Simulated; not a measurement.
**The vacancy V_Si in ThSiO4 (I4_1/amd) at charge 0**

How does the lattice of ThSiO4 (I4_1/amd) respond to V_Si at charge 0, and which states lie at the filling edge? The model is a cell of 48 host atoms with 1 Si taken out.

Method: plane-wave PAW DFT, PBEsol and r2SCAN; relaxation and single points of a defect supercell.

Most raw output is cut from this account.

**1. The starting structure**

The cell holds 47 atoms: 8 Th, 7 Si and 32 O. Cell: a = 9.515 Å, b = 9.515 Å, c = 10.083 Å, α = 58.0°, β = 58.0°, γ = 64.0°. It derives from ThSiO4 (space group I4_1/amd). Nearest the centre at fractional (0.500, 0.500, 0.500): O30 at 1.64 Å, O17 at 1.64 Å, O46 at 1.64 Å, O33 at 1.64 Å, Th4 at 3.15 Å, Th2 at 3.15 Å, O37 at 3.49 Å, O40 at 3.49 Å.

Known beforehand: the electronic dielectric constant, (3.70, 3.70, 3.93), and the static one, (13.47, 13.47, 11.97), from a response run on this crystal (DFPT, PBEsol) at that run's own cell.

The cell's shortest repeat is 9.5 Å.

The run is spin-polarised, with the moment locked to 2 μB.

**2. Geometry, PBEsol**

Random displacements of about 0.05 Å break the site symmetry at the start, so that the relaxation can reach a distorted minimum if there is one. Forces are taken at the zone centre alone. The moment is locked at 2 μB to get this spin state; other moments, where tried, are runs of their own.

Input file q0_M2.relax/input.yaml:

```yaml
crystal:
  lattice:
    - [0.0, 7.12975487, 6.30160584]
    - [7.12975487, 0.0, 6.30160584]
    - [7.12975487, 7.12975487, 0.0]
  atoms:
    - { symbol: Th, position: [0.0, 0.0, 0.5] }
    - { symbol: Th, position: [0.25, 0.25, 0.75] }
    - { symbol: Th, position: [0.5, 0.5, 0.0] }
    - { symbol: Th, position: [0.75, 0.75, 0.25] }
    - { symbol: Th, position: [0.125, 0.625, 0.375] }
    - { symbol: Th, position: [0.375, 0.875, 0.625] }
    - { symbol: Th, position: [0.625, 0.125, 0.875] }
    - { symbol: Th, position: [0.875, 0.375, 0.125] }
    - { symbol: Si, position: [0.0, 0.0, 0.0] }
    - { symbol: Si, position: [0.25, 0.25, 0.25] }
    - { symbol: Si, position: [0.75, 0.75, 0.75] }
    - { symbol: Si, position: [0.125, 0.625, 0.875] }
    - { symbol: Si, position: [0.375, 0.875, 0.125] }
    - { symbol: Si, position: [0.625, 0.125, 0.375] }
    - { symbol: Si, position: [0.875, 0.375, 0.625] }
    - { symbol: O, position: [0.24484005, 0.42207044, 0.25515995] }
    - { symbol: O, position: [0.49484005, 0.67207044, 0.50515995] }
    - { symbol: O, position: [0.74484005, 0.92207044, 0.75515995] }
    - { symbol: O, position: [0.99484005, 0.17207044, 0.00515995] }
    - { symbol: O, position: [0.11984005, 0.79707044, 0.70292956] }
    - { symbol: O, position: [0.36984005, 0.04707044, 0.95292956] }
    - { symbol: O, position: [0.61984005, 0.29707044, 0.20292956] }
    - { symbol: O, position: [0.86984005, 0.54707044, 0.45292956] }
    - { symbol: O, position: [0.04707044, 0.36984005, 0.63015995] }
    - { symbol: O, position: [0.29707044, 0.61984005, 0.88015995] }
    - { symbol: O, position: [0.54707044, 0.86984005, 0.13015995] }
    - { symbol: O, position: [0.79707044, 0.11984005, 0.38015995] }
    - { symbol: O, position: [0.17207044, 0.99484005, 0.82792956] }
    - { symbol: O, position: [0.42207044, 0.24484005, 0.07792956] }
    - { symbol: O, position: [0.67207044, 0.49484005, 0.32792956] }
    - { symbol: O, position: [0.92207044, 0.74484005, 0.57792956] }
    - { symbol: O, position: [0.07792956, 0.25515995, 0.24484005] }
    - { symbol: O, position: [0.32792956, 0.50515995, 0.49484005] }
    - { symbol: O, position: [0.57792956, 0.75515995, 0.74484005] }
    - { symbol: O, position: [0.82792956, 0.00515995, 0.99484005] }
    - { symbol: O, position: [0.20292956, 0.88015995, 0.29707044] }
    - { symbol: O, position: [0.45292956, 0.13015995, 0.54707044] }
    - { symbol: O, position: [0.70292956, 0.38015995, 0.79707044] }
    - { symbol: O, position: [0.95292956, 0.63015995, 0.04707044] }
    - { symbol: O, position: [0.13015995, 0.45292956, 0.86984005] }
    - { symbol: O, position: [0.38015995, 0.70292956, 0.11984005] }
    - { symbol: O, position: [0.63015995, 0.95292956, 0.36984005] }
    - { symbol: O, position: [0.88015995, 0.20292956, 0.61984005] }
    - { symbol: O, position: [0.00515995, 0.82792956, 0.17207044] }
    - { symbol: O, position: [0.25515995, 0.07792956, 0.42207044] }
    - { symbol: O, position: [0.50515995, 0.32792956, 0.67207044] }
    - { symbol: O, position: [0.75515995, 0.57792956, 0.92207044] }
  host:
    repeats: [1, 1, 1]
    atoms:
      - { symbol: Th, position: [0.0, 0.0, 0.5] }
      - { symbol: Th, position: [0.25, 0.25, 0.75] }
      # ... 46 more atoms of the perfect host
basis:
  ecutwfc: 420
  xc_grid: 2
hamiltonian:
  xc: pbesol
kpoints:
  mp_grid: { grid: [1, 1, 1] }
magnetization:
  spin_polarized: true
  initial_magnetization: 2
  spin_locking: { lock_magnetization: hard }
scf:
  occupations: { method: fixed }
  max_iter: 80
output:
  forces: true
  charged_corrections:
    epsilon: [3.7, 3.7, 3.93]
    static_epsilon: [13.47, 13.47, 11.97]
    defect_position: [0.5, 0.5, 0.5]
relax:
  f_tol: 0.02
  max_steps: 80
  random_displacement: { amplitude: 0.05, seed: 459 }
checkpoint:
  write: "../q0_M2.relax.run"
  compress: false
  write_wavefunctions: true
  write_every: 100000
```

On the command line:

```
$ dft run input.yaml --threads 4 --pin off --max-ram 7536MiB --backend cpu --events-out ev --progress --plain --runs-dir out
```

It took 2.7 min on 4 threads of Arm Neoverse V2, shared host; peak memory 1.1 GiB; 10 min of CPU time.

Step by step:

| step | energy less that of the first step (eV) | largest force component (eV/Å) |
| --- | --- | --- |
| 1 | 0.0000 | 2.9972 |
| 2 | -0.5913 | 1.6409 |
| 3 | -1.1552 | 0.8785 |
| 4 | -0.8983 | 0.6939 |
| 5 | -1.2631 | 0.2663 |
| 6 | -1.2128 | 0.6984 |
| 7 | -1.3019 | 0.0957 |
| 8 | -1.3115 | 0.0735 |
| 9 | -1.3047 | 0.3432 |
| 10 | -1.3143 | 0.0410 |
| 11 | -1.3148 | 0.0394 |
| 12 | -1.3136 | 0.0653 |
| 13 | -1.3152 | 0.0160 |

Relaxation steps 4, 6, 9, 12 were tried and not accepted.

The atoms that moved most (Å, from the sites as typed, ahead of the random displacement, the mean shift of all atoms taken out):

| atom | dx | dy | dz | length |
| --- | --- | --- | --- | --- |
| O17 | 0.031 | 0.008 | 0.209 | 0.211 |
| O30 | -0.024 | 0.012 | 0.203 | 0.205 |
| O33 | 0.001 | -0.098 | -0.179 | 0.204 |
| O46 | 0.000 | 0.089 | -0.172 | 0.194 |
| Th5 | -0.004 | 0.081 | -0.033 | 0.088 |
| Th7 | -0.004 | -0.076 | -0.031 | 0.082 |
| Th2 | 0.004 | -0.003 | 0.067 | 0.067 |
| O24 | 0.000 | -0.029 | -0.039 | 0.049 |

The largest force component ends at 0.0160 eV/Å, within the tolerance of 0.02 eV/Å. The energy fell by 1.32 eV, counted from the randomly displaced start.

The atoms nearest to the centre after the run:

| atom | distance (Å) |
| --- | --- |
| O30 | 1.797 |
| O17 | 1.814 |
| O46 | 1.819 |
| O33 | 1.836 |
| Th2 | 3.080 |
| Th4 | 3.119 |
| O37 | 3.496 |
| O40 | 3.506 |
| O23 | 3.514 |
| O26 | 3.520 |

**3. Single point on the relaxed structure**

This run also reports how far each state near the gap is spread, and the spin density at the nuclei.

Input file q0_M2.point/input.yaml:

```yaml
crystal:
  checkpoint: "../q0_M2.relax.run"
  host: checkpoint
basis:
  ecutwfc: 420
  xc_grid: 2
hamiltonian:
  xc: pbesol
kpoints:
  mp_grid: { grid: [1, 1, 1] }
magnetization:
  spin_polarized: true
  initial_magnetization: 2
  spin_locking: { lock_magnetization: hard }
scf:
  occupations: { method: fermi_dirac, width: 0.01 }
  max_iter: 80
output:
  forces: true
  eigenvalues: true
  charged_corrections:
    epsilon: [3.7, 3.7, 3.93]
    static_epsilon: [13.47, 13.47, 11.97]
    defect_position: [0.5, 0.5, 0.5]
  eigenstates: { localisation: true }
  populations: true
  efg: {}
  band_densities: [{ bands: [v1, v1] }, { bands: [c1, c1] }]
  write_density: true
  write_potential: true
  volumetric_format: npy
  elf: true
checkpoint:
  read: "../q0_M2.relax.run"
  write: "../q0_M2.point.run"
  compress: false
  write_wavefunctions: false
  write_every: 100000
```

The job ended after 12 s (4 threads; peak memory 1.1 GiB; 41 s of CPU time).

From eigenstates.tsv, first k-point; energies on the run's zero. The participation number counts the atoms that a state is spread over, of 47; bands count from 0.

| spin | band | energy (eV) | occupation | participation | largest share on | share |
| --- | --- | --- | --- | --- | --- | --- |
| down | 151 | 6.896 | 1.00 | 13.9 | O30 | 0.16 |
| down | 152 | 6.998 | 1.00 | 14.0 | O45 | 0.10 |
| down | 153 | 7.032 | 1.00 | 15.6 | O31 | 0.09 |
| down | 154 | 7.037 | 1.00 | 10.2 | O30 | 0.18 |
| down | 155 | 7.077 | 1.00 | 15.3 | O33 | 0.16 |
| down | 156 | 7.167 | 1.00 | 21.2 | O30 | 0.11 |
| down | 157 | 7.367 | 0.00 | 8.6 | O33 | 0.27 |
| down | 158 | 7.397 | 0.00 | 6.1 | O17 | 0.28 |
| down | 159 | 7.665 | 0.00 | 4.8 | O30 | 0.32 |
| down | 160 | 12.392 | 0.00 | 18.6 | Th3 | 0.12 |
| down | 161 | 12.587 | 0.00 | 7.3 | Th3 | 0.23 |
| up | 153 | 6.811 | 1.00 | 21.0 | O33 | 0.11 |
| up | 154 | 6.961 | 1.00 | 20.3 | O39 | 0.06 |
| up | 155 | 6.976 | 1.00 | 13.6 | O32 | 0.10 |
| up | 156 | 7.017 | 1.00 | 16.0 | O33 | 0.17 |
| up | 157 | 7.079 | 1.00 | 24.5 | O33 | 0.11 |
| up | 158 | 7.085 | 1.00 | 21.1 | O46 | 0.13 |
| up | 159 | 7.311 | 0.00 | 7.4 | O46 | 0.28 |
| up | 160 | 12.385 | 0.00 | 19.1 | Th3 | 0.11 |
| up | 161 | 12.585 | 0.00 | 7.4 | Th3 | 0.23 |
| up | 162 | 12.619 | 0.00 | 11.0 | Th6 | 0.14 |
| up | 163 | 12.625 | 0.00 | 11.9 | Th3 | 0.13 |

Under PBEsol at the zone centre alone, the highest filled state is spin down, spread over 21 of 47 atoms, and the lowest empty one, 0.14 eV above it, is spin up, spread over 7 of 47 atoms.

Valence electrons by atom (Löwdin), nearest atoms first, with the excess over far atoms of the same element, which can also hold differences between inequivalent host sites (the log counts sites from 0):

| atom | distance from the centre (Å) | electrons | excess |
| --- | --- | --- | --- |
| O30 | 1.80 | 6.278 | -0.346 |
| O17 | 1.81 | 6.278 | -0.346 |
| O46 | 1.82 | 6.312 | -0.312 |
| O33 | 1.84 | 6.314 | -0.310 |
| Th2 | 3.08 | 10.844 | 0.029 |
| Th4 | 3.12 | 10.880 | 0.065 |
| O37 | 3.50 | 6.614 | -0.010 |
| O40 | 3.51 | 6.614 | -0.010 |

The largest moments in the atoms' spheres: O30 0.65, O17 0.65, O33 0.12, O46 -0.06, O44 0.06, O42 0.05 μB.

Isotropic hyperfine couplings from the contact spin densities (Fermi contact term with core polarisation, no dipolar part), the largest:

| atom | isotope | distance from the centre (Å) | contact spin density (e/Å³) | A (MHz) |
| --- | --- | --- | --- | --- |
| Th4 | 229Th | 3.12 | 6.43 | 68.7 |
| Th7 | 229Th | 3.84 | -1.82 | -19.5 |
| O17 | 17O | 1.81 | 0.345 | -15.5 |
| O30 | 17O | 1.80 | 0.345 | -15.5 |
| Th5 | 229Th | 3.84 | 1.37 | 14.7 |
| Th8 | 229Th | 3.88 | 1.11 | 11.9 |
| Th6 | 229Th | 3.90 | 1.04 | 11.1 |
| O39 | 17O | 4.38 | 0.133 | -6.0 |
| O42 | 17O | 4.39 | 0.133 | -6.0 |
| Si9 | 29Si | 6.29 | -0.0736 | 4.8 |

Spin density in the ac plane at fractional y = 0.500, through the centre, with atoms of Th and O within 0.45 Å of it.

Ten even steps from '0' (-0.81 × 1e-1 e/Å³) to '9' (9.24 × 1e-1 e/Å³), each cell a mean:
```
000000000000000000000000000
000000000000000000000000000
001000000000000000000000000
000000000000000000000000000
000000000000000000000000000
000000000000000000000000000
000000000000000000000000000
000000000000000000000000000
000000000000000000000000000
000000011000000000000000000
000000012100000000000000000
000000002000000000000000000
000000012000000000000001000
000000001100000011000000000
000000000000000123210000000
000000000000000026931000000
000000000000000012783100000
000000000000000001254210000
000000000000000000011110000
000000000000000000000000000
000000000000000000000000000
000000000000000000000000000
000000000000000000000000000
000000000000000000000000000
```
Columns run along a (9.5 Å), rows up along c (10.1 Å). Atoms in or near the plane, at fractional coordinates: Th at (0.50, 0.00), O at (0.87, 0.45), O at (0.69, 0.31), O at (0.31, 0.50), O at (0.13, 0.87).

ELF of down spins in the ac plane at fractional y = 0.500, through the centre, with atoms of Th and O within 0.45 Å of it. It is the smooth field of the valence electrons, not physical close to the nuclei.

Ten even steps from '_' (0.01) to '@' (0.86), each cell a mean:
```
..------::..--++**--::##%%::__**@@==--%%@@@@**::......
++##%%%%**--::++####--::##@@%%%%@@**::**@@@@@@**..__..
**@@%%@@@@**::::++##**::..++##%%**==..::**%%@@##--__..
==%%@@%%@@%%++....==++--..__..::::....__..==++++--____
..**%%@@@@%%**::____....______..--====::____......____
__..==##%%##++::______________..++####**--____________
______..::::::..________________--**##**++::__________
..________________________________::====--::..__......
==::____::--==--..____________________....::......--==
==--..__--##@@%%##--____________________::==++==::::==
--::......**@@@@%%%%==..______________..==##@@%%**::::
..::--==::--%%##++%%%%==________________--##@@@@%%**::
..::++%%##====####%%@@%%::______....____..++%%%%%%%%++
--..==%%@@##====##@@@@%%==____::==++++::__::**@@@@@@%%
==..::++##%%**--::**####--____==##%%@@%%++....++%%@@%%
::____..--==--::__..::::..____++%%%%##@@@@++....--++++
____..--++==--..______________--%%@@##**@@%%==______..
____..++%%@@%%**::______________--%%@@%%%%##==..______
______==%%@@@@@@**..______________::++**++==::________
..____..==%%@@@@##::__________________..::--::......::
--..____..--++**==::--++++--..________..==****==::::==
==--..______......::##@@@@@@**::______..--##@@%%**----
----::____________::%%@@++++%%##::..----::--##%%##==::
............::--::..**%%--__::%%##::==%%##==--++**--..
```
Columns run along a (9.5 Å), rows up along c (10.1 Å). Atoms in or near the plane, at fractional coordinates: Th at (0.50, 0.00), O at (0.87, 0.45), O at (0.69, 0.31), O at (0.31, 0.50), O at (0.13, 0.87).

Valence density in the ac plane at fractional y = 0.500, through the centre, with atoms of Th and O within 0.45 Å of it. It is the smooth field of the valence electrons, not physical close to the nuclei.

Ten steps, logarithmic in the rise over the least value, from '_' (0.0 e/Å³) to '@' (6.8 e/Å³), each cell a mean:
```
--------::::::::------++**++++****====++****++--------
==++**++==--::----------++********==--==++**++==::::::
--**%%%%**==--::::----::::==++++++==::::--====--::....
::++##%%%%**--::..::::......::------::....::::::..__..
..::++####**==::..__________..::------::........______
____::--====--..______________..::------::..__________
______..::::....________________..::----::..__________
..______......____________________..::::::::..........
::........::::::..__________________....::::::::..::::
----::..::--++++==::..________________..::--==--::::--
----------==##%%%%++--..______________..::==****==----
--==========**@@@@%%++::________________::==##%%##++--
----++++++==++##@@@@##==..______....____..--**%%%%##==
----==++**++====**##**==..____..------....::==**####++
::::--==++++==--------::..__..::++****++--....--==++==
....::--======--::......______::++%%@@%%**--......::::
____..--======--..____________..==##@@@@%%++::..______
____..::==****==::..____________..==##%%##++--..______
______::==******==::..____________..--++++==--::..____
..______::==++++==--::::....________..::--==----::::..
::..______::--====--======--::..____..::--==++==------
--::..______..::::--++******++--......::--++++++++==--
--::::..____......--++********++--::::----==++++++==--
--::::::......::::::++****==++**++----==++==========--
```
Columns run along a (9.5 Å), rows up along c (10.1 Å). Atoms in or near the plane, at fractional coordinates: Th at (0.50, 0.00), O at (0.87, 0.45), O at (0.69, 0.31), O at (0.31, 0.50), O at (0.13, 0.87).

(Continued in part 2 of 2.)

[Logs are printed without paths, hosts, clocks, repeated set-up lines and the standing remarks that a program may print on its own settings, such as how far it seeks lower states.]

[Hosts, paths, dates, database ids (printed as entryN), source tags and the programs' standing remarks are cut or masked in the printed files.]

[A defect's name tells the site on which it was built; relaxed atoms can leave that site.]

[For some hosts the program warned that the k-mesh of the response run may be too coarse for force constants and the static dielectric constant; such warnings are not shown here.]
